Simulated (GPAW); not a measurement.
# Collinear magnetic orders of NaNiO2 with GPAW

Wanted: the moments of NaNiO2 and the energy of each order that was tried.

Method: LDA; plane waves with GPAW's PAW setups, scalar-relativistic, in GPAW 26.7.0.

The experiments to compare with:

For NaNiO2, monoclinic Jahn-Teller distorted layered structure (30 g polycrystalline, solid-state synthesis in O2), “Ordering and Spin Waves in NaNiO2 : A Stacked Quantum Ferromagnet” (2004, arxiv:cond-mat/0409727) gives, by neutron diffraction: moment (ordered moment per Ni, approximate) about 1 μB [only stated as consistent with modelling of very weak magnetic Bragg peaks; no refined …].

### Step 1. Starting point

The structure is monoclinic, space group C2/m (No. 12). Conventional cell: a = 5.330 Å, b = 2.860 Å, c = 5.590 Å, α = 90.00°, β = 110.50°, γ = 90.00°. Nearest to Na lie 6 O at 2.29 to 2.34 Å. Nearest to Ni lie 6 O at 1.95 to 2.17 Å. Nearest to O lie 3 Ni at 1.95 to 2.17 Å and 3 Na at 2.29 to 2.34 Å. Farther neighbours and most contacts between anions are not listed.

### Step 2. Start 1: ferro +

Parallel moments need no larger cell; this start tests for a ferromagnetic state only.

Contents of order1.py:

```python
import json
import numpy as np
from ase import Atoms
from ase.parallel import paropen, parprint
from gpaw import GPAW

atoms = Atoms(['Na', 'Ni', 'O', 'O'],
    cell=[[2.665, -1.43, 0.0],
         [2.665, 1.43, 0.0],
         [-1.95765926, 0.0, 5.23599754]],
    scaled_positions=[[0.5, 0.5, 0.5],
         [0.0, 0.0, 0.0],
         [0.278, 0.278, 0.795],
         [0.722, 0.722, 0.205]],
    pbc=True,
    magmoms=[0.0, 2.0, 0.0, 0.0])
atoms.calc = GPAW(mode={'name': 'pw', 'ecut': 700},
    xc='LDA',
    kpts={'size': (8, 8, 4), 'gamma': True},
    occupations={'name': 'fermi-dirac', 'width': 0.02},
    convergence={'density': 1e-05, 'energy': 1e-05},
    maxiter=200,
    symmetry={'tolerance': 1e-4},
    txt='order1.txt')
e = atoms.get_potential_energy(force_consistent=True)
res = {'free_energy': e, 'energy_sigma0': atoms.get_potential_energy(), 'fermi_energy': atoms.calc.get_fermi_level()}
res['moments'] = atoms.get_magnetic_moments().tolist()
res['total'] = atoms.get_magnetic_moment()
parprint('site moments (muB):', np.round(res['moments'], 3))
parprint(f"total moment: {res['total']:.3f} muB")
parprint(f'free energy: {e:.6f} eV')
atoms.calc.write('order1.gpw')
with paropen('results.json', 'w') as f:
    json.dump(res, f)
```

Run with:

```sh
> OMP_NUM_THREADS=1 mpirun -n 8 gpaw python order1.py > order1.log
```

The log of the run:

```text
site moments (muB): [0.009 0.705 0.095 0.095]
total moment: 1.000 muB
free energy: -26.244630 eV

--- order1.txt ---
Input parameters:
  mode=PW(ecut=700),
  convergence={'density': 1e-05, 'energy': 1e-05},
  kpts=MonkhorstPack(size=(8, 8, 4), gamma=True),
  maxiter=200,
  occupations=Occupations(name='fermi-dirac', width=0.02),
  symmetry=Symmetry(tolerance=0.0001),
  xc=XC(name='LDA')

Diagonalizing LCAO Hamiltonian
Converting LCAO to pw mode

       O

           Na

               O

       Ni

Atoms  # Å, Bohr magnetons
|   | symbol |         x |         y |        z |    initial magnetic moments |
|---|--------|-----------|-----------|----------|-----------------------------|
| 0 |     Na |  1.686170 |  0.000000 | 2.617999 | ( 0.0000,  0.0000,  0.0000) |
| 1 |     Ni |  0.000000 |  0.000000 | 0.000000 | ( 0.0000,  0.0000,  2.0000) |
| 2 |      O | -0.074599 |  0.000000 | 4.162618 | ( 0.0000,  0.0000,  0.0000) |
| 3 |      O |  3.446940 | -0.000000 | 1.073379 | ( 0.0000,  0.0000,  0.0000) |

Unit cell  # Å
| periodic |         x |         y |        z |  lengths |     angles |
|----------|-----------|-----------|----------|----------|------------|
|      yes |  2.665000 | -1.430000 | 0.000000 | 3.024421 | 107.974207 |
|      yes |  2.665000 |  1.430000 | 0.000000 | 3.024421 | 107.974207 |
|      yes | -1.957659 |  0.000000 | 5.235998 | 5.590000 |  56.434712 |

Number of symmetries: 4

BZ-sampling:
  Number of BZ points: 256
  Number of IBZ points: 78

  Monkhorst-Pack size: [8, 8, 4]
  Monkhorst-Pack shift: [0.0625, 0.0625, 0.125]

K-points  # in reciprocal-cell coordinates
|     |                                coordinates |     weight |
|-----|--------------------------------------------|------------|
|   0 | (  0.00000000,   0.00000000,   0.00000000) | 0.00390625 |
|   1 | (  0.00000000,   0.00000000,   0.25000000) | 0.00781250 |
|   2 | (  0.00000000,   0.00000000,   0.50000000) | 0.00390625 |
|   3 | (  0.12500000,  -0.12500000,   0.00000000) | 0.00781250 |
|   4 | (  0.12500000,  -0.12500000,   0.25000000) | 0.01562500 |
|   5 | (  0.12500000,  -0.12500000,   0.50000000) | 0.00781250 |
|   6 | (  0.12500000,   0.00000000,  -0.25000000) | 0.01562500 |
|   7 | (  0.12500000,   0.00000000,   0.00000000) | 0.01562500 |
|   8 | (  0.12500000,   0.00000000,   0.25000000) | 0.01562500 |
|   9 | (  0.12500000,   0.00000000,   0.50000000) | 0.01562500 |
| ... |                                            |            |
|  77 | (  0.50000000,   0.50000000,   0.50000000) | 0.00390625 |

Plane wave coefficients: 1699
Cutoff: 700.0 eV

Spin-components: 2 (collinear spins)
Bands:           27
Projectors:      21
Spin-degeneracy: 1
Datatype:        complex128

Parallelization:
  kpt:    8
  domain: 1
  band:   1

Density:
  Valence electrons: 35.0
  Components: 2
  Grid points: [20 20 35]
  Charge: 0.0  # |e|

Potential:
  Grid points: [20 20 35]

species:
  Na:
    name:    Sodium
    Z:       11.0
    valence: 7
    core:    4
    charge:  0.0  # [|e|]
    compensation charges:
      type: gauss
      rc: 0.37  # [Å]
      lmax: 2
    cutoffs:
      filter: 2.17  # [Å]
      core: 2.59  # [Å]
    projectors
    | kind |    occ | energy [eV] | rcut [Å] |
    |------|--------|-------------|----------|
    |   3s |  1.000 |      -2.819 |    1.201 |
    |   2p |  6.000 |     -28.826 |    1.217 |
    |   3p |  0.000 |      -0.774 |    1.217 |
    |    s |        |      24.392 |    1.201 |
    |    d |        |       0.000 |    1.238 |

    Using partial waves for Na as LCAO basis

  Ni:
    name:    Nickel
    Z:       28.0
    valence: 16
    core:    12
    charge:  0.0  # [|e|]
    compensation charges:
      type: gauss
      rc: 0.36  # [Å]
      lmax: 2
    cutoffs:
      filter: 2.14  # [Å]
      core: 1.98  # [Å]
    projectors
    | kind |    occ | energy [eV] | rcut [Å] |
    |------|--------|-------------|----------|
    |   4s |  2.000 |      -5.858 |    1.164 |
    |   3p |  6.000 |     -71.266 |    1.207 |
    |   4p |  0.000 |      -1.338 |    1.207 |
    |   3d |  8.000 |      -9.141 |    1.138 |
    |    s |        |      21.353 |    1.164 |
    |    d |        |      18.071 |    1.138 |

    Using partial waves for Ni as LCAO basis

  O:
    name:    Oxygen
    Z:       8.0
    valence: 6
    core:    2
    charge:  0.0  # [|e|]
    compensation charges:
      type: gauss
      rc: 0.21  # [Å]
      lmax: 2
    cutoffs:
      filter: 1.17  # [Å]
      core: 0.83  # [Å]
    projectors
    | kind |    occ | energy [eV] | rcut [Å] |
    |------|--------|-------------|----------|
    |   2s |  2.000 |     -23.752 |    0.688 |
    |   2p |  4.000 |      -9.195 |    0.598 |
    |    s |        |       3.459 |    0.688 |
    |    p |        |      18.016 |    0.598 |
    |    d |        |       0.000 |    0.619 |

    Using partial waves for O as LCAO basis

Reference energy: -49755.120551  # eV

eigensolver:
  PPCG
  Converge bands: occupied
  niter=2

density mixing:
  MSR1-Mixer
  Pratt-step length: 0.05
  Maximum mixing coefficient: 0.75
  Old densities: 10
  SVD Regularization: 0.005
  Good broyden scale: 1.0
  Trust region scale: 1.0
  Backstep threshold: 4.0
  History deletion threshold: 6.0
  Fourier metric: weight=20.0, sigma=0.015

occupation numbers:
  Fermi-Dirac:
    width: 0.0200  # eV

poisson solver:
  ecut: 5600.0  # eV

xc functional:
  name: None

convergence criteria:
- Maximum integral of absolute [dens]ity change: 1e-05 electrons / valence electron
- Maximum [total energy] change in last 3 cyles: 1e-05 eV / valence electron
- Maximum integral of absolute [eigenst]ate change: 4e-08 eV^2 / valence electron
maximum number of iterations: 200

SCF iterations
|iter     |      energy | eigst |  dens |  magmom |
|---------|-------------|-------|-------|---------|
|iter:   1|       0s |  -27.571526 | +0.22 |       |  +2.0028|
|iter:   2|       2s |  -26.890347 | -1.73 | -0.97 |  +1.9752|
|iter:   3|       4s |  -26.205984 | -1.80 | -1.02 |  +1.4197|
|iter:   4|       5s |  -26.230502 | -2.59 | -1.37 |  +1.1223|
|iter:   5|       7s |  -26.237365 | -3.31 | -1.65 |  +1.0997|
|iter:   6|       8s |  -26.242421 | -4.03 | -2.03 |  +1.0304|
|iter:   7|      10s |  -26.243733 | -4.81 | -2.49 |  +1.0082|
|iter:   8|      12s |  -26.243940 | -5.47 | -2.89 |  +0.9991|
|iter:   9|      13s |  -26.243954c| -7.05 | -3.56 |  +0.9991|
|iter:  10|      15s |  -26.243955c| -7.80c| -4.08 |  +0.9996|
|iter:  11|      16s |  -26.243955c| -7.62c| -4.73 |  +0.9998|
|iter:  12|      17s |  -26.243955c| -8.34c| -5.15c|  +0.9999|

Converged in 12 steps
Energy contributions relative to reference atoms: (reference = -49755.120551)

Energy contributions:
  Kinetic:          21.004084
  Coulomb:         -19.840367
  Zero:              0.333044
  External:          0.000000
  Xc:              -27.740042
  Entropy:          -0.001350
  Spinorbit:         0.000000
  ----------------------------
  Free energy:     -26.244630
  Extrapolated:    -26.243955

dipole moment: (-6.987395, -0.000000, -10.848839)  # |e|*Ang

Total magnetic moment: (0.000000, 0.000000, 0.999940)

Local magnetic moments
|        x |        y |        z |
|----------|----------|----------|
| 0.000000 | 0.000000 | 0.008665 |  # Na   0
| 0.000000 | 0.000000 | 0.704971 |  # Ni   1
| 0.000000 | 0.000000 | 0.094929 |  # O    2
| 0.000000 | 0.000000 | 0.094929 |  # O    3

Fermi level: 4.715
Eigenvalues  # (at kpt = [0.000, 0.000, 0.000])
| band index |      eig [eV] | occ [0-1] |      eig [eV] | occ [0-1] |
|------------|---------------|-----------|---------------|-----------|
|          0 |       -59.795 |     1.000 |       -59.098 |     1.000 |
|        ... |               |           |               |           |
|          9 |        -0.572 |     1.000 |        -0.170 |     1.000 |
|         10 |        -0.303 |     1.000 |         0.272 |     1.000 |
|         11 |         2.261 |     1.000 |         2.535 |     1.000 |
|         12 |         2.357 |     1.000 |         2.726 |     1.000 |
|         13 |         2.550 |     1.000 |         2.938 |     1.000 |
|         14 |         2.551 |     1.000 |         3.002 |     1.000 |
|         15 |         2.670 |     1.000 |         3.063 |     1.000 |
|         16 |         3.176 |     1.000 |         3.702 |     1.000 |
|         17 |         4.848 |     0.001 |         5.665 |     0.000 |
|         18 |         5.444 |     0.000 |         5.941 |     0.000 |
|         19 |         8.144 |     0.000 |         8.291 |     0.000 |
|         20 |        11.911 |     0.000 |        11.999 |     0.000 |
|         21 |        13.995 |     0.000 |        14.196 |     0.000 |
|         22 |        19.608 |     0.000 |        19.729 |     0.000 |
|         23 |        21.373 |     0.000 |        21.454 |     0.000 |
|         24 |        21.842 |     0.000 |        21.930 |     0.000 |
|        ... |               |           |               |           |
|         26 |        23.058 |     0.000 |        22.427 |     0.000 |

No gap
No difference between direct/indirect transitions
```

Elapsed: 23 s, on 8 MPI ranks of Arm Neoverse V1, shared host; peak memory 1.6 GiB.

Spin moment in the augmentation sphere by atom:

| atom | spin moment in the augmentation sphere (μB) |
| --- | --- |
| Na1 | 0.009 |
| Ni2 | 0.705 |
| O3 | 0.095 |
| O4 | 0.095 |

Numbers from this step:

```yaml
magnetization: 0.9999 μB
final_state: ferromagnetic
```

After 12 cycles the largest moment stands at 0.705 μB.

(Continued in part 2 of 2.)

[Logs and program files are shortened in this print: banners, set-up blocks, solver, clock and traceback lines can be left out without a mark of their own.]

[Logs are printed without paths, hosts, clocks, repeated set-up lines and the standing remarks that a program may print on its own settings, such as how far it seeks lower states.]

[Hosts, paths, dates, database ids (printed as entryN), source tags and the programs' standing remarks are cut or masked in the printed files.]

[Where a cell is said to come from a database of computed structures, the database is the Materials Project.]
